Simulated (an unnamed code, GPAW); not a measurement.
## Accuracy in the optics of PtS2 (model structure)

How far do the settings move the optical read-outs of PtS2 (model structure)? The structure is a model built here, which may or may not match a known phase. The cell is first relaxed with the unnamed code.

Calculated with GPAW 26.7.0; DFT, revPBE, plane-wave PAW (GPAW data sets), scalar-relativistic, RPA, optical limit.

### Step 1. Starting point

The cell holds 3 atoms: 1 Pt and 2 S. Cell: a = 3.457 Å, b = 3.457 Å, c = 28.499 Å, α = 90.0°, β = 90.0°, γ = 120.0°. All Se replaced by S in a single layer of PtSe2. Vacuum lies along c. The height across the vacuum is the one that the program set for its solve, not the one typed.

### Step 2. Relaxation

Spectra hang on bond lengths, so the cell is first brought to its minimum.

This step: DFT, revPBE, plane-wave PAW, default files, scalar-relativistic, relaxation (unnamed code).

Contents of input.yaml:

```yaml
crystal:
  lattice:
    - [3.4565851068, -2.9e-09, 0.0]
    - [-1.7282925509, 2.9934905142, 0.0]
    - [0.0, 0.0, 18.531]
  atoms:
    - { symbol: Pt, position: [0.3333333333, 0.6666666667, 0.5] }
    - { symbol: S, position: [0.0, 0.0, 0.5633871] }
    - { symbol: S, position: [0.6666666667, 0.3333333333, 0.4366129] }
  periodic: [true, true, false]
kpoints:
  mp_grid: { grid: [7, 7, 1] }
scf:
  occupations: { method: fermi_dirac, width: 0.05 }
hamiltonian:
  xc: revpbe
output:
  forces: true
  stress: true
relax:
  f_tol: 0.02
  max_steps: 50
  cell: {}
```

Started as:

```bash
$ dft run input.yaml --threads 1 --pin off --max-ram 4096MiB --backend cpu --events-out ev --progress --plain --runs-dir out
```

Numbers of over 12 decimals in the logs are rounded to 6 here.

The log of the run:

```text
[...]
F+E_penalty+E_count = -14343.08905889 eV   max|allowed force component| = 3.897e-3 eV/Å   (the final SCF, on the basis selected at the relaxed cell)
  cell:  # Å, volume = 318.7384 Å³
    - [3.593692, -3.008142351788467e-9, 0]
    - [-1.796846, 3.112228, 0]
    - [0, 0, 28.4985054004]
  atoms:
    - { symbol: Pt, position: [0.333333, 0.666667, 0.325122] }
    - { symbol: S, position: [9.267669440319698e-19, 6.784404900703065e-19, 0.368265] }
    - { symbol: S, position: [0.666667, 0.333333, 0.281980] }
[key lines of the parts left out:]
SCF converged after 7 iterations
Free energy (F): -14343.089059 eV
Fermi energy:    -5.339820 eV
P = ½ c Tr σ = 0.0181 N/m
```

Elapsed: 13 s, on 1 thread of Arm Neoverse V2, shared host; peak memory 0.45 GiB.

With the open boundary the program solves in a cell lengthened to 28.5 Å along the normal; volumes below are of that cell.

Step by step:

```csv
step,energy less that of the first step (eV),largest force component (eV/Å),volume (Å³)
1,0.0000,1.9572,294.88
2,-0.3593,0.0692,313.13
3,-0.3655,0.0244,318.69
4,-0.3655,0.0044,318.74
5*,-0.3664,0.0039,318.74
```

Relaxation steps marked * repeat the geometry before them on a plane-wave basis chosen anew for their cell, so energy and pressure can jump there.

Forces are held to the 12 operations that the run works with; a distortion that breaks them can't arise in this run.

```csv
cell as run,before,after,change
a (Å),3.457,3.594,+4.0 %
b (Å),3.457,3.594,+4.0 %
```

The atoms that moved most (Å, along periodic axes as changes of fractional coordinates times the final cell, across vacuum about the mean position):

```csv
atom,dx,dy,dz,length
S2,0.000,0.000,0.055,0.055
S3,0.000,0.000,-0.055,0.055
```

The relaxed structure:

```xyz
3
Lattice="3.5937 0.0000 0.0000 -1.7968 3.1122 0.0000 0.0000 0.0000 28.4985" Properties=species:S:1:pos:R:3
Pt    0.0000    2.0748    9.2655
S     0.0000    0.0000   10.4950
S     1.7968    1.0374    8.0360
```

The relaxation ends with a largest force component of 0.0039 eV/Å.

### Step 3. Ground state

First the ground state: is it a metal or has it a gap?

This step: DFT, revPBE, plane-wave PAW (GPAW data sets), scalar-relativistic, ground state (GPAW 26.7.0).

The cell differs from the one that the last finished run ended in (c 28.499 → 18.531 Å).

Contents of gs.py:

```python
from ase import Atoms
from ase.dft.bandgap import bandgap
from gpaw import GPAW, PW, FermiDirac

atoms = Atoms(['Pt', 'S', 'S'],
              cell=[[3.593691691818, -0.000000003001, 0.000000000000],
                    [-1.796845843310, 3.112228299984, 0.000000000000],
                    [0.000000000000, 0.000000000000, 18.531000000000]],
              scaled_positions=[[0.333333333333, 0.666666666667, 0.500000000000],
                                [0.000000000000, 0.000000000000, 0.566348532300],
                                [0.666666666667, 0.333333333333, 0.433651467700]],
              pbc=[True, True, False])
atoms.calc = GPAW(mode=PW(450), xc='revPBE', kpts={'size': (7, 7, 1), 'gamma': True},
                  occupations=FermiDirac(0.05), maxiter=150, txt='gs.txt')
print('energy (eV)', atoms.get_potential_energy())
print('Fermi level (eV)', atoms.calc.get_fermi_level())
print('valence electrons', atoms.calc.get_number_of_electrons())
print('gap (eV)', bandgap(atoms.calc, output=None)[0])
print('direct gap (eV)', bandgap(atoms.calc, direct=True, output=None)[0])
atoms.calc.write('gs.gpw')
```

Started as:

```bash
$ OMP_NUM_THREADS=1 python gs.py
```

The log of the run:

```text
__  _  _
 | _ |_)|_||  |
 |__||  | ||/\| - 26.7.0

Versions:
  Python: 3.12.14
  ASE:    3.29.0
  Numpy:  2.5.5
  Scipy:  1.18.1
  Libxc:  7.0.0

Input parameters:
  mode=PW(ecut=450.000000),
  kpts=MonkhorstPack(size=(7, 7, 1), gamma=True),
  maxiter=150,
  occupations=Occupations(name='fermi-dirac', width=0.05, fixmagmom=False),
  xc=XC(name='revPBE')

Diagonalizing LCAO Hamiltonian
Converting LCAO to pw mode

[...]
|         18 |         3.368 |     0.000 |
|         19 |         3.527 |     0.000 |

Gap: 1.872 eV
Transition (v -> c):
  (s=0, k=2, n=13, [0.29, -0.14, 0.00]) -> (s=0, k=3, n=14, [0.29, 0.00, 0.00])
Direct/indirect transitions are different
Direct gap: 1.999 eV
Transition at: (s=0, k=2, n=13, [0.29, -0.14, 0.00])
vacuum-level: 3.400  # V

--- standard output ---
energy (eV) -14.635776
Fermi level (eV) -1.954782
valence electrons 28.0
gap (eV) 1.872249
direct gap (eV) 1.999314
[key lines of the parts left out:]
Converged in 15 steps
Free energy:     -14.635776
dipole moment: (-6.616121, -9.514998, 0.000007)  # |e|*Ang
```

This step gave:

| Property | Result |
| --- | --- |
| energy | -14.64 eV |
| Fermi energy | -1.955 eV |
| gap on the k-mesh | 1.872 eV |
| direct gap on the mesh | 1.999 eV |
| electrons | 28 |

There is a gap, 1.87 eV on this mesh (points off the mesh can give less), so no carriers' term is needed.

### Step 4. Bands for the response

At the fixed density, many empty bands are solved on the mesh of the response, since the spectrum sums over them.

This step: DFT, revPBE, plane-wave PAW (GPAW data sets), scalar-relativistic, bands at fixed density (GPAW 26.7.0).

Contents of nscf.py:

```python
from ase.dft.bandgap import bandgap
from gpaw import GPAW, FermiDirac

calc = GPAW('gs.gpw').fixed_density(kpts={'size': (18, 18, 1), 'gamma': True}, nbands=56, convergence={'bands': 50},
                                    occupations=FermiDirac(0.001), txt='nscf.txt')
print('gap (eV)', bandgap(calc, output=None)[0])
print('direct gap (eV)', bandgap(calc, direct=True, output=None)[0])
print('top band over the Fermi level (eV)', min(calc.get_eigenvalues(kpt=k)[49] for k in range(len(calc.get_ibz_k_points()))) - calc.get_fermi_level())
calc.write('full.gpw', mode='all')
```

Started as:

```bash
$ OMP_NUM_THREADS=1 python nscf.py
```

The log of the run:

```text
Diagonalizing LCAO Hamiltonian
Converting LCAO to pw mode
convergence criteria:
- Maximum integral of absolute [eigenst]ate change: 4e-08 eV^2 / valence electron
maximum number of iterations: 150

SCF iterations
|iter     |      energy | eigst |  dens |
|iter:   1||             | +3.45 |       |
|iter:   2||             | +2.05 |       |
|iter:   3||             | +1.11 |       |
[...]
|iter:  13||             | -6.64 |       |
|iter:  14||             | -7.20 |       |
|iter:  15||             | -7.67c|       |
SCF steps: 15
  __  _  _
 | _ |_)|_||  |
 |__||  | ||/\| - 26.7.0

Versions:
  Python: 3.12.14
  ASE:    3.29.0
  Numpy:  2.5.5
  Scipy:  1.18.1
  Libxc:  7.0.0

Input parameters:
  mode=PW(ecut=450.000000),
  convergence={'bands': 50},
  gpts=array([18, 18, 96]),
  kpts=MonkhorstPack(size=(18, 18, 1), gamma=True),
  maxiter=150,
  nbands=56,
  occupations=Occupations(name='fermi-dirac', width=0.001, fixmagmom=False),
  parallel={},
  xc=XC(name='revPBE')

--- standard output ---
gap (eV) 1.752817
direct gap (eV) 1.860428
top band over the Fermi level (eV) 18.171458
```

This step gave:

| Quantity | Value |
| --- | --- |
| gap on the k-mesh | 1.753 eV |
| direct gap on the mesh | 1.860 eV |

### Step 5. Dielectric function, RPA

Transitions between filled and empty bands, summed over the zone, give the optical response, so mesh, band count and broadening shape it.

The induced potential is part of this response.

This step: DFT, revPBE, plane-wave PAW (GPAW data sets), scalar-relativistic, RPA, optical limit (GPAW 26.7.0).

Contents of df.py:

```python
from gpaw.response.df import DielectricFunction

df = DielectricFunction('full.gpw', frequencies={'type': 'nonlinear', 'domega0': 0.03, 'omega2': 8},
                        ecut=30,
                        eta=0.15,
                        nbands=50,
                        truncation='2D',
                        txt='df.txt')
for direction in ['x', 'z']:
    df.get_polarizability(xc='RPA', direction=direction, filename=f'df_{direction}.csv')
```

Started as:

```bash
$ OMP_NUM_THREADS=1 python df.py
```

The log of the run:

```text
Using integrator: PointIntegrator
NonLinearFrequencyDescriptor(from 0.000 to 75.033 eV, 513 points)
Nonperiodic BCs:  [False False  True]
Using integrator: PointIntegrator
NonLinearFrequencyDescriptor(from 0.000 to 75.033 eV, 513 points)
Nonperiodic BCs:  [False False  True]

Calculating chi0 body with:
    Ground state adapter containing:
    Number of spins: 1
    Number of kpoints: 324
    Number of irreducible kpoints: 37
    Number of completely occupied states: 14
    Number of partially occupied states: 14

    Linear response parametrization:
    q_c: [0.0, 0.0, 0.0]
[...]
Calculating chi0 optical extensions with:
    Ground state adapter containing:
    Number of spins: 1
    Number of kpoints: 324
    Number of irreducible kpoints: 37
    Number of completely occupied states: 14
    Number of partially occupied states: 14

    Linear response parametrization:
    Number of frequency points: 513
    Planewave cutoff: 30.0
    Number of bands: 50
    Number of planewaves: 83
    Broadening (eta): 0.15
Integrating chi0 head and wings.

Symmetries of q_c:
    Direct symmetries (Uq -> q): 6
    Indirect symmetries (TUq -> q): 6
In total 12 allowed symmetries.

37 groups of equivalent kpoints. 88.580247% reduction.

Integral kind: spectral function wings
```

This step gave:

- static polarisability along x: 5.393 Å
- strongest absorbance peak: 7.077 eV
- peak absorbance: 14.37 %

Values under the direct gap are tails of Lorentzian lines. Absorbance of the free sheet, E ∥ x against photon energy; read off at these points:

photon energy (eV), absorbance of the free sheet, E ∥ x (%) and a bar:
```
      0.0        0.0 
      1.0        0.2 
      2.0        8.9 ###################
      2.3       12.2 ##########################
      3.0       11.1 #######################
      4.0        8.7 ##################
      5.0        4.6 ##########
      6.0        5.6 ############
      7.0       14.2 ##############################
      8.0        8.4 ##################
      9.0        4.7 ##########
     10.0        5.5 ############
     11.0        6.4 ##############
     12.0        9.2 ####################
     12.2        9.4 ####################
     13.0        8.4 ##################
     14.0        6.2 #############
     15.0        5.2 ###########
     16.0        5.3 ###########
     17.0        4.8 ##########
     18.0        3.7 ########
```

The most distinct maxima of the absorbance of the free sheet, E ∥ x lie at 2.28, 7.10 and 12.18 eV, the highest at 7.10 eV. 

### Step 6. Local-field cutoff, 130 eV

Local fields come from the short-wavelength part of the response; the cutoff sets how many plane waves describe it.

Contents of df.py:

```python
from gpaw.response.df import DielectricFunction

df = DielectricFunction('full.gpw', frequencies={'type': 'nonlinear', 'domega0': 0.03, 'omega2': 8},
                        ecut=130,
                        eta=0.15,
                        nbands=50,
                        truncation='2D',
                        txt='df.txt')
for direction in ['z']:
    df.get_polarizability(xc='RPA', direction=direction, filename=f'df_{direction}.csv')
```

Started as:

```bash
$ OMP_NUM_THREADS=1 python df.py
```

The log of the run:

```text
Using integrator: PointIntegrator
NonLinearFrequencyDescriptor(from 0.000 to 75.033 eV, 513 points)
Nonperiodic BCs:  [False False  True]
Using integrator: PointIntegrator
NonLinearFrequencyDescriptor(from 0.000 to 75.033 eV, 513 points)
Nonperiodic BCs:  [False False  True]

Calculating chi0 body with:
    Ground state adapter containing:
    Number of spins: 1
    Number of kpoints: 324
    Number of irreducible kpoints: 37
    Number of completely occupied states: 14
    Number of partially occupied states: 14

    Linear response parametrization:
    q_c: [0.0, 0.0, 0.0]
[...]
Calculating chi0 optical extensions with:
    Ground state adapter containing:
    Number of spins: 1
    Number of kpoints: 324
    Number of irreducible kpoints: 37
    Number of completely occupied states: 14
    Number of partially occupied states: 14

    Linear response parametrization:
    Number of frequency points: 513
    Planewave cutoff: 130.0
    Number of bands: 50
    Number of planewaves: 701
    Broadening (eta): 0.15
Integrating chi0 head and wings.

Symmetries of q_c:
    Direct symmetries (Uq -> q): 6
    Indirect symmetries (TUq -> q): 6
In total 12 allowed symmetries.

37 groups of equivalent kpoints. 88.580247% reduction.

Integral kind: spectral function wings
```

The Im polarisability per area has structure finer than the step of the table below, so its rows give means over 0.5 eV, whole bins alone (the curve runs from 0 to 18.2 eV). Peaks (eV: height): base run 4.29: 0.0717, 6.60: 0.142, 13.08: 0.224, 14.49: 0.234; local-field cutoff, 130 eV 4.29: 0.0723, 6.60: 0.143, 13.17: 0.229, 14.49: 0.244, 17.61: 0.323.

The runs together. Im polarisability per area against photon energy; means over each step:

```csv
photon energy (eV),base run (Å),"local-field cutoff, 130 eV (Å)"
0.5,7.6e-4,7.3e-4
1.0,0.00184,0.00176
1.5,0.00464,0.00436
2.0,0.0222,0.0205
2.5,0.0505,0.0475
3.0,0.0484,0.0466
3.5,0.0467,0.0459
4.0,0.0614,0.0634
4.5,0.0481,0.0485
5.0,0.0157,0.0157
5.5,0.0203,0.0199
6.0,0.0596,0.0591
6.5,0.126,0.126
7.0,0.104,0.106
7.5,0.0993,0.0985
8.0,0.118,0.114
8.5,0.121,0.119
9.0,0.119,0.117
9.5,0.125,0.127
10.0,0.102,0.106
10.5,0.108,0.111
11.0,0.127,0.131
11.5,0.131,0.136
12.0,0.128,0.134
12.5,0.151,0.154
13.0,0.210,0.213
13.5,0.188,0.194
14.0,0.208,0.212
14.5,0.227,0.236
15.0,0.199,0.211
15.5,0.177,0.194
16.0,0.182,0.198
16.5,0.198,0.211
17.0,0.238,0.245
17.5,0.290,0.306
```

### Step 7. Scissors of 0.5 eV

The gap is opened by hand; the transitions move up and the static response falls.

Contents of df.py:

```python
from gpaw.response.df import DielectricFunction

df = DielectricFunction('full.gpw', frequencies={'type': 'nonlinear', 'domega0': 0.03, 'omega2': 8},
                        ecut=30,
                        eta=0.15,
                        nbands=50,
                        truncation='2D',
                        eshift=0.5,
                        txt='df.txt')
for direction in ['x']:
    df.get_polarizability(xc='RPA', direction=direction, filename=f'df_{direction}.csv')
```

Started as:

```bash
$ OMP_NUM_THREADS=1 python df.py
```

The log of the run:

```text
Using integrator: PointIntegrator
NonLinearFrequencyDescriptor(from 0.000 to 75.033 eV, 513 points)
Nonperiodic BCs:  [False False  True]
Using integrator: PointIntegrator
NonLinearFrequencyDescriptor(from 0.000 to 75.033 eV, 513 points)
Nonperiodic BCs:  [False False  True]

Calculating chi0 body with:
    Ground state adapter containing:
    Number of spins: 1
    Number of kpoints: 324
    Number of irreducible kpoints: 37
    Number of completely occupied states: 14
    Number of partially occupied states: 14

    Linear response parametrization:
    q_c: [0.0, 0.0, 0.0]
[...]
Calculating chi0 optical extensions with:
    Ground state adapter containing:
    Number of spins: 1
    Number of kpoints: 324
    Number of irreducible kpoints: 37
    Number of completely occupied states: 14
    Number of partially occupied states: 14

    Linear response parametrization:
    Number of frequency points: 513
    Planewave cutoff: 30.0
    Number of bands: 50
    Number of planewaves: 83
    Broadening (eta): 0.15
Integrating chi0 head and wings.

Symmetries of q_c:
    Direct symmetries (Uq -> q): 6
    Indirect symmetries (TUq -> q): 6
In total 12 allowed symmetries.

37 groups of equivalent kpoints. 88.580247% reduction.

Integral kind: spectral function wings
```

Read-outs, printed or worked out from the files:

| Item | Value |
| --- | --- |
| static polarisability along x | 4.672 Å |
| strongest absorbance peak | 7.579 eV |
| peak absorbance | 15.25 % |

The runs together. Absorbance of the free sheet against photon energy; read off at these points:

```csv
photon energy (eV),base run (%),scissors of 0.5 eV (%)
0.00,0,0
0.50,0.0350,0.0196
1.00,0.190,0.0945
1.50,0.882,0.310
2.00,8.87,1.20
2.28,12.2,3.81
2.50,11.2,10.9
2.78,10.7,14.5
3.00,11.1,13.2
3.50,9.20,12.7
4.00,8.68,10.4
4.50,6.73,9.70
5.00,4.57,7.47
5.50,6.04,5.04
6.00,5.60,6.56
6.50,9.56,6.06
7.00,14.2,10.2
7.10,14.3,11.5
7.50,11.7,15.0
8.00,8.37,12.4
8.50,6.38,8.86
9.00,4.66,6.74
9.50,4.24,4.92
10.00,5.45,4.47
10.50,5.70,5.73
11.00,6.40,5.98
11.50,7.30,6.70
12.00,9.25,7.63
12.18,9.44,8.47
12.50,9.08,9.61
13.00,8.44,9.44
13.50,6.69,8.77
14.00,6.19,6.98
14.50,5.04,6.42
15.00,5.20,5.23
15.50,5.43,5.40
16.00,5.27,5.62
16.50,5.24,5.46
17.00,4.76,5.43
17.50,4.26,4.93
18.00,3.74,4.43
```

The static polarisability goes from 5.39 to 4.67 Å and the strongest peak goes from 7.08 to 7.58 eV.

(Continued in part 2 of 2.)

[Machine, clock and banner lines and Python warnings are left out of the logs.]

[Logs are printed without paths, hosts, clocks, repeated set-up lines and the standing remarks that a program may print on its own settings, such as how far it seeks lower states.]

[Hosts, paths, dates, database ids (printed as entryN), source tags and the programs' standing remarks are cut or masked in the printed files.]
